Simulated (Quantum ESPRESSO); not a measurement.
## Monolayer InSe: surface electronic structure

Aim: the bands that angle-resolved photoemission would see on monolayer InSe, and the vacuum level.

From the literature, measured:
- Spin–orbit splitting, v1 (±3/2) to v1 (±1/2) splitting at Gamma: 400 meV (micro-ARPES; exfoliated monolayer under graphene; 100 K; Graphene-covered monolayer; splitting between valence subbands, may include more than pure spin-orbit coupling; large uncertainty). “Indirect to direct gap crossover in two-dimensional InSe revealed by ARPES”, 2019, arxiv:1901.06943.

Calculated with Quantum ESPRESSO 7.5; DFT, PBEsol, plane waves, ultrasoft GBRV pseudopotentials, scalar-relativistic, in the first sound run; inputs show where later runs differ.

The database entry behind the starting cell differs from later determinations by our own check (c about 1.5 % long), so it need not match the best structure at ambient conditions.

### Step 1. The structure

It takes space group R3m (No. 160, trigonal). Conventional cell: a = 4.000 Å, b = 4.000 Å, c = 25.320 Å, α = 90.00°, β = 90.00°, γ = 120.00°. Nearest to In lie 3 Se at 2.63 Å and 1 In at 2.82 Å. Nearest to In lie 3 Se at 2.64 Å and 1 In at 2.82 Å. Nearest to Se lie 3 In at 2.63 Å. Se has 3 In at 2.64 Å nearest. Farther neighbours and most contacts between anions are not listed.

### Step 2. The crystal that the slab is cut from

The crystal itself, as given and without relaxation, is the reference for what the surface changes.

File scf.in:

```
&control
  calculation = 'scf'
  prefix = 'pes'
  outdir = './tmp'
  pseudo_dir = './pp'
  tprnfor = .true.
  tstress = .true.
/
&system
  ibrav = 0
  nat = 4
  ntyp = 2
  ecutwfc = 40.0
  ecutrho = 200.0
  occupations = 'smearing'
  nbnd = 23
  smearing = 'fd'
  degauss = 0.00147
/
&electrons
  conv_thr = 2.4e-08
  mixing_beta = 0.5
  electron_maxstep = 120
/
ATOMIC_SPECIES
In 114.8180 in_pbesol_v1.4.uspp.F.UPF
Se 78.9710 se_pbesol_v1.uspp.F.UPF
CELL_PARAMETERS angstrom
 2.000000000 1.154700538 8.440000000
 -2.000000000 1.154700538 8.440000000
 0.000000000 -2.309401077 8.440000000
ATOMIC_POSITIONS crystal
In 0.888600000 0.888600000 0.888600000
In 0.000000000 0.000000000 0.000000000
Se 0.171900000 0.171900000 0.171900000
Se 0.383500000 0.383500000 0.383500000
K_POINTS automatic
8 8 8 0 0 0
```

Command:

```
$ OMP_NUM_THREADS=1 mpirun -n 4 pw.x -nk 4 -in scf.in > scf.out
```

Planned after this: relaxation; self-consistent run; planar potential and vacuum level; bands by layer; with spin–orbit coupling: self-consistent run; with spin–orbit coupling: planar potential; with spin–orbit coupling. Settings of the main run: cutoff 544.2 eV, 6×6×1 k-mesh, fd occupations, smearing width 0.02 eV, gbrv-pbesol-1.5, 27 bands, spectral half width 0.15 eV, supercell matrix ([1, 0, 0], [0, 1, 0], [0, 0, 1]), primitive lattice ([4.0, 0.0, 0.0], [-2.0, 3.4641, 0.0], [0.0, 0.0, 20.357711]) Å, weights of the smooth orbitals' plane-wave coefficients, renormalised.

Q: Predict the ionisation potential and electron affinity (Kohn–Sham).

The valence top of monolayer InSe lies 5.99 eV below the vacuum and the lowest empty level 4.38 eV without spin–orbit coupling (5.97 and 4.37 eV with it). The gap on the path is indirect, from a point between K and Γ to Γ; with spin–orbit coupling it is indirect, from a point between K and Γ to Γ, 1.59 eV. The scalar-relativistic gap is 1.28 eV wider than in the crystal as given, the usual direction, since the bands that disperse along the stacking narrow in few sheets; relaxation of the sheet may add to it.

| Item | Value |
| --- | --- |
| ionisation potential | 5.99 eV |
| electron affinity (Kohn–Sham) | 4.38 eV |

No difference from the measured values is worked out, since they weren't matched one to one with these outputs. The affinity uses the Kohn–Sham gap, which is too small, so the true affinity is lower and the true ionisation potential usually higher.

Wall times in the study that this comes from, which may hold more runs than are used here (InSe, 4 atoms), on shared hosts:

| program | run | level | k-mesh | cutoff | hardware | wall time |
| --- | --- | --- | --- | --- | --- | --- |
| Quantum ESPRESSO's pw.x | SCF | PBEsol | 8×8×8 | 544.2 eV | 4 MPI ranks of Intel Xeon Platinum 8488C (Sapphire Rapids) | 77 s |
| Quantum ESPRESSO's pw.x | relaxation of atoms | PBEsol+D3(BJ) | 6×6×1 | 544.2 eV | 4 MPI ranks of Intel Xeon Platinum 8488C (Sapphire Rapids) | 1.9 min |
| Quantum ESPRESSO's pw.x | SCF | PBEsol | 6×6×1 | 544.2 eV | 4 MPI ranks of Intel Xeon Platinum 8488C (Sapphire Rapids) | 21 s |
| Quantum ESPRESSO's pp.x and average.x | post-processing | PBEsol | 6×6×1 | 544.2 eV | 1 thread of Intel Xeon Platinum 8488C (Sapphire Rapids) | 3.6 s |
| Quantum ESPRESSO's pw.x | bands at fixed density | PBEsol | – | 544.2 eV | 4 MPI ranks of Intel Xeon Platinum 8488C (Sapphire Rapids) | 50 s |
| Quantum ESPRESSO's pw.x | SCF | PBEsol, spin-orbit | 6×6×1 | 1170.1 eV | 4 MPI ranks of Intel Xeon Platinum 8488C (Sapphire Rapids) | 3.1 min |
| Quantum ESPRESSO's pp.x and average.x | post-processing | PBEsol, spin-orbit | 6×6×1 | 1170.1 eV | 1 thread of Intel Xeon Platinum 8488C (Sapphire Rapids) | 3.5 s |
| Quantum ESPRESSO's pw.x | bands at fixed density | PBEsol, spin-orbit | – | 1170.1 eV | 4 MPI ranks of Intel Xeon Platinum 8488C (Sapphire Rapids) | 17 min |

Each time is that of one step. Some steps read the files of earlier runs, which need not all be listed here.

[Logs are printed without paths, hosts, clocks, repeated set-up lines and the standing remarks that a program may print on its own settings, such as how far it seeks lower states.]

[Hosts, paths, dates, database ids (printed as entryN), source tags and the programs' standing remarks are cut or masked in the printed files.]

[Maps of the electrostatic potential energy from the unnamed code leave out the sawtooth potential of an applied field or a dipole correction, so their vacuum need not be flat; work functions include it.]
